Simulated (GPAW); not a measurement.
**Dielectric function and optical constants of NbC (Niobocarbide)**

Aim: the dielectric function of NbC (Niobocarbide), and the optical constants that follow from it.

Main program and level: GPAW 26.7.0; DFT, PBE, plane-wave PAW (GPAW data sets), scalar-relativistic, RPA, optical limit.

Report form: the programs' logs are mostly left out.

## (1) The structure

It takes space group Fm-3m (No. 225, cubic). The conventional cell has a = 4.469 Å, b = 4.469 Å, c = 4.469 Å, α = 90.00°, β = 90.00°, γ = 90.00°. Nb has 6 C at 2.23 Å nearest. Nearest to C lie 6 Nb at 2.23 Å. Farther neighbours are not listed.

## (2) Ground state

The self-consistent density comes first; it also tells whether there is a gap, which decides the occupations and the need for a Drude term.

This step: DFT, PBE, plane-wave PAW (GPAW data sets), scalar-relativistic, ground state (GPAW 26.7.0).

gs.py reads:

```python
from ase import Atoms
from ase.dft.bandgap import bandgap
from gpaw import GPAW, PW, FermiDirac

atoms = Atoms(['Nb', 'C'],
              cell=[[0.000000000000, 2.234550000000, 2.234550000000],
                    [2.234550000000, 0.000000000000, 2.234550000000],
                    [2.234550000000, 2.234550000000, 0.000000000000]],
              scaled_positions=[[0.000000000000, 0.000000000000, 0.000000000000],
                                [0.500000000000, 0.500000000000, 0.500000000000]],
              pbc=[True, True, True])
atoms.calc = GPAW(mode=PW(450), xc='PBE', kpts={'size': (9, 9, 9), 'gamma': True},
                  occupations=FermiDirac(0.05), maxiter=150, txt='gs.txt')
print('energy (eV)', atoms.get_potential_energy())
print('Fermi level (eV)', atoms.calc.get_fermi_level())
print('valence electrons', atoms.calc.get_number_of_electrons())
print('gap (eV)', bandgap(atoms.calc, output=None)[0])
print('direct gap (eV)', bandgap(atoms.calc, direct=True, output=None)[0])
atoms.calc.write('gs.gpw')
```

On the command line:

```sh
$ OMP_NUM_THREADS=1 python gs.py
```

Run time: 5.7 s. Hardware: 1 thread of Arm Neoverse V2, shared host; peak memory 0.12 GiB.

Read-outs, printed or worked out from the files:

```
energy       : -20.67 eV
Fermi energy : 13.28 eV
electrons    : 17
```

There are states at the Fermi level within the smearing, so the occupations stay smeared and the carriers get a Drude term.

## (3) Bands for the response

At the fixed density, many empty bands are solved on the mesh of the response, since the spectrum sums over them.

This step: DFT, PBE, plane-wave PAW (GPAW data sets), scalar-relativistic, bands at fixed density (GPAW 26.7.0).

nscf.py reads:

```python
from ase.dft.bandgap import bandgap
from gpaw import GPAW, FermiDirac

calc = GPAW('gs.gpw').fixed_density(kpts={'size': (24, 24, 24), 'gamma': True}, nbands=29, convergence={'bands': 23},
                                    occupations=FermiDirac(0.05), txt='nscf.txt')
print('gap (eV)', bandgap(calc, output=None)[0])
print('direct gap (eV)', bandgap(calc, direct=True, output=None)[0])
print('top band over the Fermi level (eV)', min(calc.get_eigenvalues(kpt=k)[22] for k in range(len(calc.get_ibz_k_points()))) - calc.get_fermi_level())
calc.write('full.gpw', mode='all')
```

On the command line:

```sh
$ OMP_NUM_THREADS=1 python nscf.py
```

Run time: 61 s. Hardware: 1 thread; peak memory 0.28 GiB.

## (4) Dielectric function, RPA

Transitions between filled and empty bands, summed over the zone, give the optical response, so mesh, band count and broadening shape it.

The induced potential is part of this response.

This step: DFT, PBE, plane-wave PAW (GPAW data sets), scalar-relativistic, RPA, optical limit (GPAW 26.7.0).

df.py reads:

```python
from gpaw.response.df import DielectricFunction

df = DielectricFunction('full.gpw', frequencies={'type': 'nonlinear', 'domega0': 0.03, 'omega2': 8},
                        ecut=50,
                        eta=0.1,
                        nbands=23,
                        rate=0.1,
                        txt='df.txt')
for direction in ['x']:
    df.get_dielectric_function(xc='RPA', direction=direction, filename=f'df_{direction}.csv')
```

On the command line:

```sh
$ OMP_NUM_THREADS=1 python df.py
```

Elapsed: 19 s, on 1 thread; peak memory 0.24 GiB.

This step gave:

| Quantity | Value |
| --- | --- |
| main peak of the optical conductivity above 1 eV, first axis | 7.682 eV |

The Im ε, E ∥ x has structure finer than the step of the table below, so its rows give means over 0.5 eV, whole bins alone (the curve runs from 0.305 to 19.9 eV). Peaks (eV: height): 3.55: 16.1, 4.42: 15.2, 7.67: 12.6.

The Im ε, E ∥ x by photon energy; means over each step:

```
photon energy (eV)  Im ε, E ∥ x
               1.0         19.5
               1.5         10.1
               2.0         9.57
               2.5         8.75
               3.0         9.77
               3.5         14.8
               4.0         13.9
               4.5         14.1
               5.0         11.8
               5.5         10.3
               6.0         10.9
               6.5         9.33
               7.0         7.38
               7.5         9.40
               8.0         7.18
               8.5         4.72
               9.0         4.15
               9.5         4.03
              10.0         4.55
              10.5         4.40
              11.0         3.48
              11.5         4.17
              12.0         3.11
              12.5         2.28
              13.0         2.21
              13.5         2.14
              14.0         1.94
              14.5         1.63
              15.0         1.30
              15.5         1.12
              16.0        0.914
              16.5        0.936
              17.0         1.03
              17.5         1.31
              18.0         1.67
              18.5         1.38
              19.0         1.17
              19.5         1.04
```

Table of Re ε, E ∥ x by photon energy:

```
photon energy (eV)  Re ε, E ∥ x
               0.5         -132
               1.0        -32.4
               1.5        -6.49
               2.0         1.90
               2.5         4.77
               3.0         8.34
               3.5         8.09
               4.0         3.62
               4.5         1.26
               5.0      -0.0168
               5.5        0.658
               6.0        0.285
               6.5        -2.34
               7.0        -2.05
               7.5         1.61
               8.0        -4.90
               8.5        -3.21
               9.0        -1.78
               9.5        -1.34
              10.0       -0.900
              10.5        -2.14
              11.0        -1.53
              11.5        -1.25
              12.0        -2.66
              12.5        -1.87
              13.0        -1.39
              13.5        -1.27
              14.0        -1.49
              14.5        -1.33
              15.0        -1.16
              15.5        -1.00
              16.0       -0.671
              16.5       -0.336
              17.0      -0.0624
              17.5        0.124
              18.0       -0.276
              18.5       -0.502
              19.0       -0.462
              19.5       -0.473
```

The Im ε, E ∥ x has structure finer than the step of the table below, so its rows give means over 0.5 eV, whole bins alone (the curve runs from 0.305 to 19.9 eV). Peaks (eV: height): without local fields 3.51: 16.2, 4.42: 15.1, 7.67: 12.5; with local fields 3.55: 16.1, 4.42: 15.2, 7.67: 12.6.

Table of Im ε, E ∥ x by photon energy; means over each step:

```
photon energy (eV)  without local fields  with local fields
               1.0                  19.5               19.5
               1.5                  10.1               10.1
               2.0                  9.56               9.57
               2.5                  8.75               8.75
               3.0                  9.82               9.77
               3.5                  14.9               14.8
               4.0                  13.8               13.9
               4.5                  14.0               14.1
               5.0                  11.8               11.8
               5.5                  10.3               10.3
               6.0                  10.9               10.9
               6.5                  9.41               9.33
               7.0                  7.48               7.38
               7.5                  9.45               9.40
               8.0                  7.01               7.18
               8.5                  4.59               4.72
               9.0                  4.07               4.15
               9.5                  3.96               4.03
              10.0                  4.43               4.55
              10.5                  4.24               4.40
              11.0                  3.40               3.48
              11.5                  4.25               4.17
              12.0                  3.24               3.11
              12.5                  2.48               2.28
              13.0                  2.52               2.21
              13.5                  2.67               2.14
              14.0                  2.33               1.94
              14.5                  1.83               1.63
              15.0                  1.43               1.30
              15.5                  1.21               1.12
              16.0                  1.02              0.914
              16.5                  1.04              0.936
              17.0                  1.16               1.03
              17.5                  1.50               1.31
              18.0                  1.73               1.67
              18.5                  1.37               1.38
              19.0                  1.22               1.17
              19.5                  1.01               1.04
```

Values under 1 per cm are given as 1. Table of absorption coefficient, E ∥ x by photon energy:

photon energy (eV), log10 absorption coefficient, E ∥ x (1/cm) and a bar from the least value:
```
    0.492        5.8 ########
    1.010        5.8 #######
    1.486        5.7 ###
    1.985        5.6 
    2.508        5.6 
    3.018        5.7 ##
    3.510        5.9 ############
    3.980        6.0 ###############
    4.516        6.1 ###################
    4.981        6.1 ####################
    5.515        6.1 ###################
    6.021        6.1 ######################
    6.494        6.2 ########################
    6.985        6.2 ########################
    7.496        6.2 #######################
    8.026        6.3 #############################
    8.516        6.3 ###########################
    9.023        6.2 #########################
    9.483        6.2 #########################
   10.026        6.2 ##########################
   10.519        6.3 ############################
   11.029        6.3 ###########################
   11.479        6.3 ############################
   12.023        6.3 ##############################
   12.504        6.3 ############################
   13.000        6.3 ###########################
   13.512        6.3 ###########################
   14.040        6.3 ############################
   14.493        6.3 ############################
   14.960        6.3 ###########################
   15.536        6.2 ##########################
   16.031        6.2 ########################
   16.541        6.1 ######################
   16.959        6.1 #####################
   17.496        6.1 ######################
   18.049        6.3 ###########################
   18.504        6.3 ###########################
   18.969        6.2 ##########################
   19.447        6.3 ##########################
```

The loss function −Im 1/ε at q → 0, E ∥ x has structure finer than the step of the table below, so its rows give means over 1 eV, whole bins alone (the curve runs from 0.305 to 19.9 eV). Peaks (eV: height): 16.7: 1.02.

Loss function −Im 1/ε at q → 0, E ∥ x against energy loss; means over each step:

energy loss (eV), loss function −Im 1/ε at q → 0, E ∥ x and a bar:
```
        1       0.02 
        2       0.10 ##
        3       0.06 #
        4       0.06 #
        5       0.09 ##
        6       0.09 ##
        7       0.13 ###
        8       0.11 ###
        9       0.19 ######
       10       0.21 ######
       11       0.23 #######
       12       0.20 ######
       13       0.31 ##########
       14       0.34 ##########
       15       0.42 #############
       16       0.73 #######################
       17       0.93 ##############################
       18       0.62 ####################
       19       0.72 #######################
```

At chosen wavelengths:

```
wavelength (nm)     n      k  R (%)     1/α
           1550  1.95  7.443   87.8   17 nm
           1064  1.25  4.588   80.8   18 nm
            800  1.66  2.752   54.7   23 nm
            633  2.30  2.014   38.5   25 nm
            405  3.30  1.475   36.1   22 nm
            365  3.67  1.948   42.7   15 nm
            248  2.42  2.424   44.9  8.1 nm
```

A polished face would reflect 36 % of daylight and look grey (CIE x = 0.322, y = 0.334 under D65).

## (5) Outcome

```yaml
main_peak_of_the_optical_conductivity_above_1_ev_first_axis: 7.68 eV
```

What this shows: At this level (PBE, RPA) NbC is a metal; it reflects 36 % at 550 nm. A polished face would reflect 36 % of daylight and look grey (CIE x = 0.322, y = 0.334 under D65). The carriers' damping of 0.1 eV is typed, not computed; it shapes the response at the lowest energies. The sum runs over mesh points, so small or evenly spaced maxima can still be ripples of the mesh. In this version of GPAW the matrix elements of the optical limit are incomplete, which can lower ε − 1 by up to a tenth where first-row anions or d states rule, and shift it by more in d metals. GPAW's carrier term has the form −ωp²/(ω + i·rate)², which damps like twice the rate and fails at low energy, so the curves leave the lowest energies out.

[Machine, clock and banner lines and Python warnings are left out of the logs.]

[Logs are printed without paths, hosts, clocks, repeated set-up lines and the standing remarks that a program may print on its own settings, such as how far it seeks lower states.]

[Hosts, paths, dates, database ids (printed as entryN), source tags and the programs' standing remarks are cut or masked in the printed files.]
